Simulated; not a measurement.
**Collinear magnetic orders of BaCo2As2**

Aim: find out whether BaCo2As2 carries moments, and which collinear order costs least.

Main program and level: unnamed code; PBEsol; plane-wave spin-polarised DFT, collinear, PAW, self-consistent single point; PAW set soft_1.

This is a report of a sequence of runs, with most program output left out.

In doubt: warnings of the run leave room for a lower electronic state (step 3), so energies may not be the lowest and differences between runs may mislead.

**1. Starting point**

The structure is tetragonal, space group I4/mmm (No. 139). Conventional cell: a = 4.002 Å, b = 4.002 Å, c = 12.391 Å, α = 90.00°, β = 90.00°, γ = 90.00°. Ba has 8 As at 3.43 Å and 8 Co at 3.69 Å nearest. Nearest to Co lie 4 As at 2.31 Å and 4 Co at 2.83 Å and 4 Ba at 3.69 Å. As has 4 Co at 2.31 Å and 4 Ba at 3.43 Å nearest. Farther neighbours are not listed.

**2. Order 1, typed as ferro ++**

The first start has every moment pointing the same way.

Input file input.yaml:

```yaml
crystal:
  lattice:
    - [-2.0009678431, 2.0009678431, 6.1956056272]
    - [2.0009678431, -2.0009678431, 6.1956056272]
    - [2.0009678431, 2.0009678431, -6.1956056272]
  atoms:
    - { symbol: Ba, position: [0.0, 0.0, 0.0] }
    - { symbol: Co, position: [0.75, 0.25, 0.5], spin: 2.0 }
    - { symbol: Co, position: [0.25, 0.75, 0.5], spin: 2.0 }
    - { symbol: As, position: [0.65708188, 0.65708188, 0.0] }
    - { symbol: As, position: [0.34291812, 0.34291812, 0.0] }
magnetization:
  spin_polarized: true
kpoints:
  mp_grid: { grid: [14, 14, 14] }
hamiltonian:
  xc: pbesol
  pseudopotentials: { kind: paw, paw: { folder: soft_1 }, xc_functional: pbe }
scf:
  occupations: { method: fermi_dirac, width: 0.1 }
  lower_state_search: "off"
checkpoint:
  write: ground.run
  compress: false
  write_wavefunctions: false
  write_every: 100000
```

Run with:

```console
$ dft run input.yaml --threads 4 --pin off --max-ram 8192MiB --backend cpu --events-out ev --progress --plain --runs-dir out
```

It took 53 s on 4 threads of Arm Neoverse V2, shared host; peak memory 1.5 GiB.

Site moment by atom:

```csv
atom,site moment (μB)
Ba1,0.010
Co2,0.469
Co3,0.469
As4,0.000
As5,0.000
```

The run ends ferromagnetic, with moments up to 0.469 μB.

**3. Order 2, typed as antiferro +−**

Opposed moments come next; the k mesh has the same density, so that energies compare.

input.yaml, as its differences from that of step 2:

```diff
@@ -8,3 +8,3 @@
     - { symbol: Co, position: [0.75, 0.25, 0.5], spin: 2.0 }
-    - { symbol: Co, position: [0.25, 0.75, 0.5], spin: 2.0 }
+    - { symbol: Co, position: [0.25, 0.75, 0.5], spin: -2.0 }
     - { symbol: As, position: [0.65708188, 0.65708188, 0.0] }
```

Elapsed: 2.4 min, on 4 threads; peak memory 1.6 GiB.

The site moment vanishes on all atoms.

The run ends non-magnetic by the rule used here (no moment over 0.15 μB; the largest is 0.000), 3.93 meV an atom above the first run in free energy.

**4. Order 3, typed as antiferro q=(0,0,1/2) +−−+**

Wavevectors q are in fractions of the reciprocal vectors of the first cell as typed.

The cell is doubled to 10 atoms to hold this order.

input.yaml, the sections that differ from step 3:

```yaml
crystal:
  lattice:
    - [-2.0009678431, 2.0009678431, 6.1956056272]
    - [2.0009678431, -2.0009678431, 6.1956056272]
    - [4.0019356862, 4.0019356862, -12.3912112544]
  atoms:
    - { symbol: Ba, position: [0.0, 0.0, 0.0] }
    - { symbol: Ba, position: [0.0, 0.0, 0.5] }
    - { symbol: Co, position: [0.75, 0.25, 0.25], spin: 2.0 }
    - { symbol: Co, position: [0.75, 0.25, 0.75], spin: -2.0 }
    - { symbol: Co, position: [0.25, 0.75, 0.25], spin: -2.0 }
    - { symbol: Co, position: [0.25, 0.75, 0.75], spin: 2.0 }
    - { symbol: As, position: [0.65708188, 0.65708188, 0.0] }
    - { symbol: As, position: [0.65708188, 0.65708188, 0.5] }
    - { symbol: As, position: [0.34291812, 0.34291812, 0.0] }
    - { symbol: As, position: [0.34291812, 0.34291812, 0.5] }
kpoints:
  mp_grid: { grid: [14, 14, 7] }
# magnetization, hamiltonian, scf, checkpoint: as in step 3
```

Run time: 2.5 min. Hardware: 4 threads; peak memory 4.1 GiB; 10 min of CPU time.

Site moment by atom:

| atom | site moment (μB) |
| --- | --- |
| Ba1 | 0.000 |
| Ba2 | 0.000 |
| Co3 | 0.323 |
| Co4 | -0.323 |
| Co5 | -0.323 |
| Co6 | 0.323 |
| As7 | 0.000 |
| As8 | 0.000 |
| As9 | 0.000 |
| As10 | 0.000 |

The run ends antiferromagnetic, with moments up to 0.323 μB, 3.36 meV an atom above the first run in free energy.

**5. Start 4: antiferro q=(0,1/2,0) +−+−**

A self-consistent run from these starting moments shows which magnetic state they lead to.

This order needs a doubled cell of 10 atoms.

This run holds the same structure in another cell (b 6.811 → 13.623 Å, c 13.623 → 6.811 Å).

input.yaml, the sections that differ from step 4:

```yaml
crystal:
  lattice:
    - [-2.0009678431, 2.0009678431, 6.1956056272]
    - [4.0019356862, -4.0019356862, 12.3912112544]
    - [2.0009678431, 2.0009678431, -6.1956056272]
  atoms:
    - { symbol: Ba, position: [0.0, 0.0, 0.0] }
    - { symbol: Ba, position: [0.0, 0.5, 0.0] }
    - { symbol: Co, position: [0.75, 0.125, 0.5], spin: 2.0 }
    - { symbol: Co, position: [0.75, 0.625, 0.5], spin: -2.0 }
    - { symbol: Co, position: [0.25, 0.375, 0.5], spin: 2.0 }
    - { symbol: Co, position: [0.25, 0.875, 0.5], spin: -2.0 }
    - { symbol: As, position: [0.65708188, 0.32854094, 0.0] }
    - { symbol: As, position: [0.65708188, 0.82854094, 0.0] }
    - { symbol: As, position: [0.34291812, 0.17145906, 0.0] }
    - { symbol: As, position: [0.34291812, 0.67145906, 0.0] }
kpoints:
  mp_grid: { grid: [14, 7, 14] }
# magnetization, hamiltonian, scf, checkpoint: as in step 4
```

Run time: 3.5 min. Hardware: 4 threads; peak memory 6.2 GiB; 14 min of CPU time.

The run ends non-magnetic by the rule used here (no moment over 0.15 μB; the largest is 0.000), 3.93 meV an atom above the first run in free energy.

**6. Start 5: antiferro q=(1/2,1/2,1/2) +−−+**

This order needs a doubled cell of 10 atoms.

This run holds the same structure in another cell (a 6.811 → 13.623 Å, b 13.623 → 12.391 Å, c 6.811 → 4.002 Å, α 145.8 → 90.0°, β 145.8 → 72.9°, γ 49.1 → 24.5°).

input.yaml, the sections that differ from step 5:

```yaml
crystal:
  lattice:
    - [-4.0019356862, 4.0019356862, 12.3912112544]
    - [0.0, 0.0, 12.3912112544]
    - [0.0, 4.0019356862, 0.0]
  atoms:
    - { symbol: Ba, position: [0.0, 0.0, 0.0] }
    - { symbol: Ba, position: [0.5, 0.0, 0.0] }
    - { symbol: Co, position: [0.0, 0.25, 0.5], spin: 2.0 }
    - { symbol: Co, position: [0.5, 0.25, 0.5], spin: -2.0 }
    - { symbol: Co, position: [0.5, 0.75, 0.5], spin: -2.0 }
    - { symbol: Co, position: [0.0, 0.75, 0.5], spin: 2.0 }
    - { symbol: As, position: [0.0, 0.65708188, 0.0] }
    - { symbol: As, position: [0.5, 0.65708188, 0.0] }
    - { symbol: As, position: [0.0, 0.34291812, 0.0] }
    - { symbol: As, position: [0.5, 0.34291812, 0.0] }
kpoints:
  mp_grid: { grid: [7, 14, 14] }
# magnetization, hamiltonian, scf, checkpoint: as in step 5
```

The job ended after 82 s (4 threads; peak memory 3 GiB; 5.4 min of CPU time).

The run ends non-magnetic by the rule used here (no moment over 0.15 μB; the largest is 0.000), 3.93 meV an atom above the first run in free energy.

**7. Ranking**

Lowest of the starts tried; no proof of the ground state; «order kept» is no where a typed moment turned over or fell under 0.15 μB. Ranking, by row:

```
                   typed order        final state  order kept  energy over the lowest (meV an atom)  energy (meV a magnetic atom)  largest moment (μB)  net moment (μB a cell)  atoms
                      ferro ++      ferromagnetic         yes                                     0                             0                0.469                   0.965      5
    antiferro q=(0,0,1/2) +--+  antiferromagnetic         yes                                 3.361                         8.403                0.323                       0     10
antiferro q=(1/2,1/2,1/2) +--+       non-magnetic          no                                  3.93                         9.824                    0                       0     10
    antiferro q=(0,1/2,0) +-+-       non-magnetic          no                                  3.93                         9.826                    0                       0     10
                  antiferro +-       non-magnetic          no                                  3.93                         9.826                    0                       0      5
```

**8. Summary of results**

```json
{"lowest state found": "ferromagnetic (typed ferro ++)", "largest site moment in that state": "0.469 μB", "net moment a cell in that state": "0.97 μB", "next state": "antiferromagnetic, 8.40 meV a magnetic atom higher"}
```

What this shows: Of the runs that finished, the ferromagnetic state from the start «ferro ++» lies lowest, with moments up to 0.469 μB, 8.4 meV a magnetic atom below the next, an antiferromagnetic state. 3 of 5 starts lost or turned typed moments, so their energies belong to the state reached, not the one typed. These are free energies at a smearing of 0.1 eV.

To bear in mind: Only free energies at a smearing of 0.1 eV are compared; with states at the Fermi level the differences shift at zero width. Only the starts of this study were tried; further patterns, canted and longer-period orders are not in the ranking. The cell is a computed entry of a database, at its computed volume; whether it is the phase that this substance takes at low temperature was not checked, so the results belong to this structure alone. The program's own search for lower states was off in the run that this rests on.

[Logs and program files are shortened in this print: banners, set-up blocks, solver, clock and traceback lines can be left out without a mark of their own.]

[Logs are printed without paths, hosts, clocks, repeated set-up lines and the standing remarks that a program may print on its own settings, such as how far it seeks lower states.]

[Hosts, paths, dates, database ids (printed as entryN), source tags and the programs' standing remarks are cut or masked in the printed files.]

[Where a cell is said to come from a database of computed structures, the database is the Materials Project.]
